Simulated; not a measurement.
**EuSi3Rh: which magnetic order is lowest**

Aim: find out whether EuSi3Rh carries moments, and which collinear order costs least.

Program: an electronic-structure code. Level of theory: LDA with U = 6 eV on Eu f; plane-wave spin-polarised DFT, collinear, default PAW files, self-consistent single point. Results are calculated unless marked as measured.

In doubt: couplings from runs with rigid moments are approximate, which bears on exchange couplings and what follows from them.

## Step 1: The structure

Symmetry: I4mm, No. 107, tetragonal system. Conventional cell: a = 4.211 Å, b = 4.211 Å, c = 9.885 Å, α = 90.00°, β = 90.00°, γ = 90.00°. Nearest to Eu lie 12 Si at 3.10 to 3.33 Å and 5 Rh at 3.34 to 3.44 Å. Si has 1 Rh at 2.38 Å and 4 Si at 2.58 Å and 4 Eu at 3.10 Å nearest. Nearest to Si lie 2 Rh at 2.36 Å and 6 Si at 2.58 to 2.98 Å and 4 Eu at 3.17 to 3.33 Å. Rh has 5 Si at 2.36 to 2.38 Å and 5 Eu at 3.34 to 3.44 Å nearest. Farther neighbours are not listed.

## Step 2: Run 1 (ferro +)

The density is converged from the given moments; the state reached depends on that start.

All moments start parallel, the simplest order.

input.yaml

```yaml
crystal:
  lattice:
    - [-2.10541279, 2.10541279, 4.94247854]
    - [2.10541279, -2.10541279, 4.94247854]
    - [2.10541279, 2.10541279, -4.94247854]
  atoms:
    - { symbol: Eu, position: [0.00259522, 0.00259522, 0.0], spin: 7.0 }
    - { symbol: Si, position: [0.41406473, 0.41406473, 0.0] }
    - { symbol: Si, position: [0.26334815, 0.76334815, 0.5] }
    - { symbol: Si, position: [0.76334815, 0.26334815, 0.5] }
    - { symbol: Rh, position: [0.65464475, 0.65464475, 0.0] }
magnetization:
  spin_polarized: true
kpoints:
  mp_grid: { grid: [14, 14, 14] }
hamiltonian:
  xc: lda
  hubbard:
    sites: [{ species: Eu, l: f, u_eff: 6.0 }]
    projectors: ortho-atomic
scf:
  occupations: { method: fermi_dirac, width: 0.1 }
  lower_state_search: "off"
checkpoint:
  write: ground.run
  compress: false
  write_wavefunctions: false
  write_every: 100000
```

Started as:

```sh
$ dft run input.yaml --threads 4 --pin off --max-ram 8192MiB --backend cpu --events-out ev --progress --plain --runs-dir out
```

Numbers of over 12 decimals in the logs are rounded to 6 here.

Log:

```text
Engine: dft, aarch64-unknown-linux-gnu
Pseudopotentials: kind: paw
Pseudopotential: Eu, paw, valence charge 17, recommended cutoff 420 eV (normal), Eu.paw
Pseudopotential: Si, paw, valence charge 4, recommended cutoff 420 eV (normal), Si.paw
Pseudopotential: Rh, paw, valence charge 17, recommended cutoff 420 eV (normal), Rh.paw
Functional definition: SPW92
  exchange = slater_x
  correlation = pw_c
Crystal: 5 atoms, lattice volume = 87.635 Å³
Basis set: ecut = 420 eV, 1669 PW (Γ)
Bands: 32, of which v1, the nominal top of the filled ones, is band 23 counted from 1 (22 counted from 0)
Symmetry: 8 space group operations
Space group: I4mm (ITA 107), of the structure as read, at distance tolerance 4.4e-5 Å
Magnetic group: BNS 107.227 (UNI 887), of the structure as read, at distance tolerance 4.4e-5 Å
k-points: 244 of 2744 (time reversal used)
Non-local potential: Eu, projectors of the file, l = 0: 3, l = 1: 2, l = 2: 2, l = 3: 3
Non-local potential: Si, projectors of the file, l = 0: 2, l = 1: 2, l = 2: 2
Non-local potential: Rh, projectors of the file, l = 0: 3, l = 1: 2, l = 2: 2, l = 3: 1
PAW form: soft (Blöchl's): semilocal exchange-correlation on the pseudo side does not see the compensation charge
PAW frozen core: Eu, regenerated for the run's functional, and the local potential with it (the file was generated under x = pbe(κ = 0.804, μ = 0.219515), c = pbe(β = 0.066725))
PAW frozen core: Si, regenerated for the run's functional, and the local potential with it (the file was generated under x = pbe(κ = 0.804, μ = 0.219515), c = pbe(β = 0.066725))
PAW frozen core: Rh, regenerated for the run's functional, and the local potential with it (the file was generated under x = pbe(κ = 0.804, μ = 0.219515), c = pbe(β = 0.066725))
PAW one-centre angular grid: Eu, 590 points (default); XC on 64 Gauss nodes
PAW one-centre angular grid: Si, 110 points (default); XC on 64 Gauss nodes
PAW one-centre angular grid: Rh, 590 points (default); XC on 64 Gauss nodes
Initial density: superposition of atomic densities (chi_scale 0.1, normalization cell)
Starting moments: Σ|m| = 7 μB on 1 of 5 sites
Initial wavefunctions: pseudopotential atomic-orbital guess
Functional: x = slater, c = lda
SCF iter   1: F=—  HF=-16673.023064 eV  |F-HF|=—  |Δ(HF+E_count)|=         —  Δρ=2.22e-1 (↑2.22e-1 ↓1.69e-1)  dr2=8.52e0  dr2_m=2.95e1  M=7.239 μB ∫|m|=7.433 μB  β_m=1.00  ethr=3.10e-3  ⟨swp⟩=6.2  Hψ=66444  notcnv=0
preconditioner: auto → Kerker (q_TF=auto, 2.450 Å⁻¹)  [metal: Δε(μ)=0.009 eV  Ē_g=10.024 eV  σ=0.100 eV  W_gap=0.02  n_scr=22 (ndim 8)  ℏωp=23.8 eV  f_vac=0.000  D(μ)=1.86/eV (n_scr^D=10)]
spin=Collinear: Kerker preconditioning applied to the charge; magnetization (m = ρ↑ − ρ↓) channel mixes plain (no charge-response kernel on spin).
SCF iter   2: F=—  HF=-16665.424771 eV  |F-HF|=—  |Δ(HF+E_count)|=    7.60e0  Δρ=3.67e-2 (↑3.67e-2 ↓1.90e-2)  dr2=9.79e-1  dr2_m=4.43e-1  M=7.037 μB ∫|m|=7.242 μB  β_m=1.00  ethr=3.10e-3  ⟨swp⟩=3.3  Hψ=39808  notcnv=0  defer=1051
SCF iter   3: F=—  HF=-16668.352637 eV  |F-HF|=—  |Δ(HF+E_count)|=    2.93e0  Δρ=1.34e-2 (↑1.34e-2 ↓8.88e-3)  dr2=3.98e-1  dr2_m=1.61e-2  M=6.983 μB ∫|m|=7.164 μB  β_m=1.00  ethr=2.13e-3  ⟨swp⟩=3.1  Hψ=25967  notcnv=0  defer=1052
SCF iter   4: F=—  HF=-16670.892552 eV  |F-HF|=—  |Δ(HF+E_count)|=    2.54e0  Δρ=1.41e-2 (↑1.41e-2 ↓2.55e-3)  dr2=1.13e-1  dr2_m=5.04e-2  M=6.899 μB ∫|m|=7.071 μB  β_m=0.30  ethr=8.64e-4  ⟨swp⟩=4.1  Hψ=31542  notcnv=0  defer=1040
SCF iter   5: F=—  HF=-16672.607022 eV  |F-HF|=—  |Δ(HF+E_count)|=    1.71e0  Δρ=4.62e-3 (↑4.62e-3 ↓3.70e-3)  dr2=8.10e-3  dr2_m=1.23e-2  M=6.939 μB ∫|m|=7.103 μB  β_m=1.00  ethr=2.45e-4  ⟨swp⟩=2.5  Hψ=28063  notcnv=0  defer=922
SCF iter   6: F=—  HF=-16673.250939 eV  |F-HF|=—  |Δ(HF+E_count)|=   6.44e-1  Δρ=1.89e-3 (↑1.89e-3 ↓1.38e-3)  dr2=3.33e-3  dr2_m=9.31e-4  M=6.940 μB ∫|m|=7.100 μB  β_m=0.30  ethr=1.76e-5  ⟨swp⟩=2.3  Hψ=26554  notcnv=0  defer=902
SCF iter   7: F=—  HF=-16673.493336 eV  |F-HF|=—  |Δ(HF+E_count)|=   2.42e-1  Δρ=1.67e-3 (↑1.67e-3 ↓1.08e-3)  dr2=6.93e-4  dr2_m=1.44e-3  M=6.935 μB ∫|m|=7.094 μB  β_m=0.30  ethr=7.23e-6  ⟨swp⟩=2.2  Hψ=28553  notcnv=0  defer=883
Mixer restart at iter 7: flushing history
spin-set hold released at iteration 7 (site moments contracting): the magnetisation degrees of freedom join the quasi-Newton model from the next iteration; the mixer history was flushed
SCF iter   8: F=—  HF=-16673.596487 eV  |F-HF|=—  |Δ(HF+E_count)|=   1.03e-1  Δρ=1.15e-3 (↑1.15e-3 ↓1.12e-3)  dr2=1.04e-4  dr2_m=1.00e-3  M=6.938 μB ∫|m|=7.095 μB  β_m=0.65  ethr=1.51e-6  ⟨swp⟩=2.1  Hψ=24565  notcnv=0  defer=873
SCF iter   9: F=—  HF=-16673.701372 eV  |F-HF|=—  |Δ(HF+E_count)|=   1.05e-1  Δρ=2.27e-3 (↑2.27e-3 ↓4.38e-4)  dr2=3.03e-3  dr2_m=1.41e-3  M=6.932 μB ∫|m|=7.086 μB  β_m=0.50  ethr=2.26e-7  ⟨swp⟩=3.0  Hψ=38371  notcnv=0  defer=869
SCF iter  10: F=—  HF=-16673.700337 eV  |F-HF|=—  |Δ(HF+E_count)|=   1.03e-3  Δρ=4.38e-4 (↑4.38e-4 ↓4.33e-4)  dr2=5.16e-6  dr2_m=1.51e-4  M=6.940 μB ∫|m|=7.093 μB  β_m=0.74  ethr=2.26e-7  ⟨swp⟩=2.7  Hψ=28776  notcnv=0  defer=858
SCF iter  11: F=—  HF=-16673.700440 eV  |F-HF|=—  |Δ(HF+E_count)|=   1.02e-4  Δρ=2.18e-4 (↑2.18e-4 ↓1.31e-4)  dr2=1.14e-5  dr2_m=2.37e-5  M=6.940 μB ∫|m|=7.093 μB  β_m=0.87  ethr=1.12e-8  ⟨swp⟩=2.0  Hψ=25064  notcnv=0  defer=853
SCF iter  12: F=—  HF=-16673.700444 eV  |F-HF|=—  |Δ(HF+E_count)|=   4.16e-6  Δρ=3.61e-5 (↑3.61e-5 ↓2.92e-5)  dr2=4.52e-6  dr2_m=1.13e-7  M=6.940 μB ∫|m|=7.093 μB  β_m=0.65  ethr=1.12e-8  ⟨swp⟩=2.0  Hψ=25357  notcnv=0  defer=849
SCF iter  13: F=—  HF=-16673.700443 eV  |F-HF|=—  |Δ(HF+E_count)|=   6.34e-7  Δρ=5.51e-6 (↑5.51e-6 ↓5.35e-6)  dr2=1.60e-7  dr2_m=2.65e-9  M=6.940 μB ∫|m|=7.094 μB  β_m=0.83  ethr=9.84e-9  ⟨swp⟩=2.3  Hψ=21345  notcnv=0  defer=849
SCF iter  14: F=-16673.700443 eV  HF=-16673.700443 eV  |F-HF|=6.96e-9  |Δ(HF+E_count)|=   1.93e-8  Δρ=1.48e-6 (↑1.23e-6 ↓1.48e-6)  dr2=1.11e-8  dr2_m=9.74e-11  M=6.940 μB ∫|m|=7.094 μB  ethr=2.17e-10  ⟨swp⟩=10.8  Hψ=65012  notcnv=0
SCF 1 converged in 14 iterations: F = -16673.700443 eV  dr2 = 1.11e-8
  greatest PAW one-centre occupation: 1.000 electrons in one spin orbital (limit 2), on the Eu atom at site 0 (counted from 0), in its partial waves of l = 0
SCF converged after 14 iterations
Magnetization: 6.9402 μB (26.4701 up, 19.5299 down)
Absolute magnetization: 7.0935 μB (∫|ρ↑−ρ↓|, with the PAW one-centre terms)
Spin contamination: 0.1185 ħ² per cell (⟨S²⟩ above its minimum at these occupations)
Per-site moments (μB) at R_I (Å): [(6.831400, 1.280170), (-0.010125, 0.980976), (-0.012711, 0.975052), (-0.012711, 0.975052), (-0.018440, 0.975052)]
Free energy (F): -16673.700443 eV
Harris-Foulkes:  -16673.700443 eV  (|F-HF|=6.96e-9)
Internal energy: -16673.642281 eV  (E = F + TS)
E sigma→0 (E₀):  -16673.671362 eV
Entropy (-TS):   -0.058162 eV (-11.632 meV/atom)
Fermi energy:    12.489087 eV
--- Per-component energies (eV) ---
  E_band       = -149.228488
  E_kinetic    = 1055.393561
  E_local      = -4616.346067  (includes V_loc(G=0)·N_el)
  E_nonlocal   = 920.650938
  E_hartree    = 1825.205318
  E_xc         = -565.686871
  E_vxc        = -628.536149  (∫ρ·V_xc dr)
  E_hubbard    = 0.367330  (on-site DFT+U / exact-exchange correction)
  E_vhub       = -19.981284  (the Hubbard potential's part of the band-sum identity)
  E_paw        = -11111.604061  (= ΣΔE_a)
  E_vpaw       = -510.821216  (= ΣTr[D̂ρ^β])
  E_aug_tail   = 0.000802  (compensation charges beyond the density's cutoff)
  E_ewald      = -4183.633595
  E_core_change = 2.010363  (= ΣΔE_core)
  E_smearing   = -0.058162  (= −TS)
  E_closure    = 0.000000  (closes the sum)
  Σ components = -16673.700443   (vs F -16673.700443, Δ=0.00e0)
Occupation matrices written to <dir>
```

Elapsed: 56 s, on 4 threads of Arm Neoverse V2, shared host; peak memory 1.4 GiB; 3.5 min of CPU time.

In the SCF lines HF is the Harris–Foulkes energy and dr2 the Hartree energy of the density residual, in eV; the loop may stop once dr2 is under the threshold and the program's other checks hold. Hψ counts applications of the Hamiltonian.

Site moment by atom:

```
atom  site moment (μB)
 Eu1              6.83
 Si2             -0.01
 Si3             -0.01
 Si4             -0.01
 Rh5             -0.02
```

The run ends ferromagnetic, with moments up to 6.83 μB.

## Step 3: Order 2, typed as antiferro q=(0,0,1/2) +−

Wavevectors q are in fractions of the reciprocal vectors of the first cell as typed.

Opposed moments come next; the k mesh has the same density, so that energies compare.

This order needs a doubled cell of 10 atoms.

input.yaml, the sections that differ from step 2:

```yaml
crystal:
  lattice:
    - [-2.10541279, 2.10541279, 4.94247854]
    - [2.10541279, -2.10541279, 4.94247854]
    - [4.21082558, 4.21082558, -9.88495708]
  atoms:
    - { symbol: Eu, position: [0.00259522, 0.00259522, 0.0], spin: 7.0 }
    - { symbol: Eu, position: [0.00259522, 0.00259522, 0.5], spin: -7.0 }
    - { symbol: Si, position: [0.41406473, 0.41406473, 0.0] }
    - { symbol: Si, position: [0.41406473, 0.41406473, 0.5] }
    - { symbol: Si, position: [0.26334815, 0.76334815, 0.25] }
    - { symbol: Si, position: [0.26334815, 0.76334815, 0.75] }
    - { symbol: Si, position: [0.76334815, 0.26334815, 0.25] }
    - { symbol: Si, position: [0.76334815, 0.26334815, 0.75] }
    - { symbol: Rh, position: [0.65464475, 0.65464475, 0.0] }
    - { symbol: Rh, position: [0.65464475, 0.65464475, 0.5] }
kpoints:
  mp_grid: { grid: [14, 14, 7] }
# magnetization, hamiltonian, scf, checkpoint: as in step 2
```

Log:

```text
[...]
Crystal: 10 atoms, lattice volume = 175.271 Å³
Basis set: ecut = 420 eV, 3407 PW (Γ)
Bands: 64, of which v1, the nominal top of the filled ones, is band 46 counted from 1 (45 counted from 0)
Symmetry: 4 space group operations
[...]
k-points: 228 of 1372 (time reversal used)
[...]
Starting moments: Σ|m| = 14 μB on 2 of 10 sites
Starting magnetic order: antiferromagnet; a translation exchanges its spin sublattices: spin-degenerate at every k-point
[...]
SCF iter   1: F=—  HF=-33346.174131 eV  |F-HF|=—  |Δ(HF+E_count)|=         —  Δρ=1.97e-1 (↑1.97e-1 ↓1.97e-1)  dr2=1.71e1  dr2_m=5.89e1  M=0.000 μB ∫|m|=14.863 μB  β_m=1.00  ethr=3.10e-3  ⟨swp⟩=6.3  Hψ=62574  notcnv=0  defer=103
[...]
SCF iter  14: F=-33347.402946 eV  HF=-33347.402946 eV  |F-HF|=2.08e-8  |Δ(HF+E_count)|=   2.28e-8  Δρ=1.92e-6 (↑1.92e-6 ↓1.92e-6)  dr2=3.47e-8  dr2_m=8.34e-10  M=0.000 μB ∫|m|=14.204 μB  ethr=1.09e-10  ⟨swp⟩=2.1  Hψ=42356  notcnv=0
SCF 1 converged in 14 iterations: F = -33347.402946 eV  dr2 = 3.47e-8
[...]
SCF converged after 14 iterations
Magnetization: 0.0000 μB (46.0000 up, 46.0000 down)
Absolute magnetization: 14.2037 μB (∫|ρ↑−ρ↓|, with the PAW one-centre terms)
[...]
Per-site moments (μB) at R_I (Å): [(6.838854, 1.280170), (-6.838854, 1.280170), (0.0025451, 0.980976), (-0.0025451, 0.980976), (3.33373345544454e-17, 0.975052), (-2.1534440722176606e-16, 0.975052), (6.855354700457844e-17, 0.975052), (-1.859479008990468e-16, 0.975052), (-0.00946913, 0.975052), (0.00946913, 0.975052)]
Free energy (F): -33347.402946 eV
[...]
Internal energy: -33347.286387 eV  (E = F + TS)
E sigma→0 (E₀):  -33347.344666 eV
Entropy (-TS):   -0.116560 eV (-11.656 meV/atom)
Fermi energy:    12.492698 eV
[...]
Occupation matrices written to <dir>
```

Elapsed: 82 s, on 4 threads; peak memory 3.6 GiB; 5.4 min of CPU time.

Site moment by atom:

```
atom  site moment (μB)
 Eu1              6.84
 Eu2             -6.84
 Si3              0.00
 Si4              0.00
 Si5              0.00
 Si6              0.00
 Si7              0.00
 Si8              0.00
 Rh9             -0.01
Rh10              0.01
```

The run ends antiferromagnetic, with moments up to 6.84 μB, 0.206 meV an atom below the first run in free energy.

## Step 4: Run 3 (antiferro q=(1/2,1/2,1/2) +−)

A self-consistent run from these starting moments shows which magnetic state they lead to.

This order needs a doubled cell of 10 atoms.

This run holds the same structure in another cell (a 5.770 → 11.540 Å, b 5.770 → 9.885 Å, c 11.540 → 4.211 Å, α 137.2 → 90.0°, β 137.2 → 68.6°, γ 62.1 → 31.1°).

input.yaml, the sections that differ from step 3:

```yaml
crystal:
  lattice:
    - [-4.21082558, 4.21082558, 9.88495708]
    - [0.0, 0.0, 9.88495708]
    - [0.0, 4.21082558, 0.0]
  atoms:
    - { symbol: Eu, position: [0.0, 0.00259522, 0.0], spin: 7.0 }
    - { symbol: Eu, position: [0.5, 0.00259522, 0.0], spin: -7.0 }
    - { symbol: Si, position: [0.0, 0.41406473, 0.0] }
    - { symbol: Si, position: [0.5, 0.41406473, 0.0] }
    - { symbol: Si, position: [0.5, 0.76334815, 0.5] }
    - { symbol: Si, position: [0.0, 0.76334815, 0.5] }
    - { symbol: Si, position: [0.0, 0.26334815, 0.5] }
    - { symbol: Si, position: [0.5, 0.26334815, 0.5] }
    - { symbol: Rh, position: [0.0, 0.65464475, 0.0] }
    - { symbol: Rh, position: [0.5, 0.65464475, 0.0] }
kpoints:
  mp_grid: { grid: [7, 14, 14] }
# magnetization, hamiltonian, scf, checkpoint: as in step 3
```

Log:

```text
[...]
Free energy (F): -33347.408167 eV
[...]
Internal energy: -33347.292962 eV  (E = F + TS)
E sigma→0 (E₀):  -33347.350564 eV
Entropy (-TS):   -0.115205 eV (-11.521 meV/atom)
Fermi energy:    12.488432 eV
[...]
Occupation matrices written to <dir>
[key lines of the parts left out:]
SCF converged after 18 iterations
Magnetization: 0.0000 μB (46.0000 up, 46.0000 down)
```

Wall time 79 s (4 threads); peak memory 2.4 GiB.

Site moment by atom:

```
atom  site moment (μB)
 Eu1              6.84
 Eu2             -6.84
 Si3              0.00
 Si4              0.00
 Si5              0.01
 Si6             -0.01
 Si7              0.01
 Si8             -0.01
 Rh9              0.00
Rh10              0.00
```

The run ends antiferromagnetic, with moments up to 6.84 μB, 0.728 meV an atom below the first run in free energy.

## Step 5: Start 4: antiferro q=(0,1/2,0) +−

The cell is doubled to 10 atoms to hold this order.

This run holds the same structure in another cell (a 11.540 → 5.770 Å, b 9.885 → 11.540 Å, c 4.211 → 5.770 Å, α 90.0 → 137.2°, β 68.6 → 137.2°, γ 31.1 → 62.1°).

input.yaml, the sections that differ from step 4:

```yaml
crystal:
  lattice:
    - [-2.10541279, 2.10541279, 4.94247854]
    - [4.21082558, -4.21082558, 9.88495708]
    - [2.10541279, 2.10541279, -4.94247854]
  atoms:
    - { symbol: Eu, position: [0.00259522, 0.00129761, 0.0], spin: 7.0 }
    - { symbol: Eu, position: [0.00259522, 0.50129761, 0.0], spin: -7.0 }
    - { symbol: Si, position: [0.41406473, 0.207032365, 0.0] }
    - { symbol: Si, position: [0.41406473, 0.707032365, 0.0] }
    - { symbol: Si, position: [0.26334815, 0.381674075, 0.5] }
    - { symbol: Si, position: [0.26334815, 0.881674075, 0.5] }
    - { symbol: Si, position: [0.76334815, 0.131674075, 0.5] }
    - { symbol: Si, position: [0.76334815, 0.631674075, 0.5] }
    - { symbol: Rh, position: [0.65464475, 0.327322375, 0.0] }
    - { symbol: Rh, position: [0.65464475, 0.827322375, 0.0] }
kpoints:
  mp_grid: { grid: [14, 7, 14] }
# magnetization, hamiltonian, scf, checkpoint: as in step 4
```

Log:

```text
[...]
Crystal: 10 atoms, lattice volume = 175.271 Å³
Basis set: ecut = 420 eV, 3389 PW (Γ)
Bands: 64, of which v1, the nominal top of the filled ones, is band 46 counted from 1 (45 counted from 0)
Symmetry: 2 space group operations
[...]
k-points: 372 of 1372 (time reversal used)
[...]
Starting moments: Σ|m| = 14 μB on 2 of 10 sites
[...]
Free energy (F): -33347.402000 eV
[...]
Internal energy: -33347.285266 eV  (E = F + TS)
E sigma→0 (E₀):  -33347.343633 eV
Entropy (-TS):   -0.116734 eV (-11.673 meV/atom)
Fermi energy:    12.490959 eV
[...]
Occupation matrices written to <dir>
[key lines of the parts left out:]
SCF converged after 14 iterations
Magnetization: 0.0000 μB (46.0000 up, 46.0000 down)
```

The job ended after 2.5 min (4 threads; peak memory 5.5 GiB).

The run ends antiferromagnetic, with moments up to 6.84 μB, 0.111 meV an atom below the first run in free energy.

## Step 6: Ranking

Lowest of the starts tried; no proof of the ground state. Ranking, by row:

```
                 typed order        final state  order kept  energy over the lowest (meV an atom)  energy (meV a magnetic atom)  largest moment (μB)  net moment (μB a cell)  atoms
antiferro q=(1/2,1/2,1/2) +-  antiferromagnetic         yes                                     0                             0                6.835                       0     10
    antiferro q=(0,0,1/2) +-  antiferromagnetic         yes                                 0.522                          2.61                6.839                       0     10
    antiferro q=(0,1/2,0) +-  antiferromagnetic         yes                                 0.617                         3.084                6.836                       0     10
                     ferro +      ferromagnetic         yes                                 0.728                          3.64                6.831                    6.94      5
```

## Step 7: Do the couplings give these energies?

Couplings from a run on the lowest state (rigid moments), for some of the shells:

```
 pair  distance (Å)  mean J (meV)  range within the shell (meV)
Eu–Eu          4.21         0.170                             0
Eu–Eu          5.77       -0.0561                             0
Eu–Eu          5.96        0.0372                             0
Eu–Eu          8.29       -0.0807                             0
Eu–Eu          8.42        0.0232                             0
Eu–Eu          9.42       -0.0160                             0
Eu–Eu          9.88         0.112                             0
Eu–Eu         10.21       -0.0189                             0
```

With E = −Σ J e·e over ordered pairs, summed pair by pair out to 11.82 Å, the orders cost (meV a magnetic atom):

```
                 typed order  self-consistent  from the couplings
antiferro q=(1/2,1/2,1/2) +-              0.0                 0.0
    antiferro q=(0,0,1/2) +-              2.6                 3.1
    antiferro q=(0,1/2,0) +-              3.1                 3.2
                     ferro +              3.6                 3.7
```

## Step 8: What came out

| Property | Result |
| --- | --- |
| lowest state found | antiferromagnetic (typed antiferro q=(1/2,1/2,1/2) +−) |
| largest site moment in that state | 6.84 μB |
| net moment a cell in that state | 0 μB |
| next state | antiferromagnetic, 2.61 meV a magnetic atom higher |

**Reading.** Of the runs that finished, the antiferromagnetic state from the start «antiferro q=(1/2,1/2,1/2) +−» lies lowest, with moments up to 6.84 μB, 2.6 meV a magnetic atom below the next, another antiferromagnetic state. The moments on Eu change by no more than 1 % between the orders, so they keep their size. The couplings rank the orders as the self-consistent runs do; the largest miss is 0.520 meV, on an order at 2.61 meV.

To bear in mind: Only free energies at a smearing of 0.1 eV are compared; with states at the Fermi level the differences shift at zero width. Only the starts of this study were tried, which is no proof of the ground state: further patterns and wavevectors are not in the ranking. The cell is a computed entry of a database, at its computed volume; whether it is the phase that this substance takes at low temperature was not checked, so the results belong to this structure alone. The program's own search for lower states was off in the run that this rests on. The 4f shell is half filled, so it carries no orbital moment to first order.

[Logs and program files are shortened in this print: banners, set-up blocks, solver, clock and traceback lines can be left out without a mark of their own.]

[Logs are printed without paths, hosts, clocks, repeated set-up lines and the standing remarks that a program may print on its own settings, such as how far it seeks lower states.]

[Hosts, paths, dates, database ids (printed as entryN), source tags and the programs' standing remarks are cut or masked in the printed files.]

[Where a cell is said to come from a database of computed structures, the database is the Materials Project.]
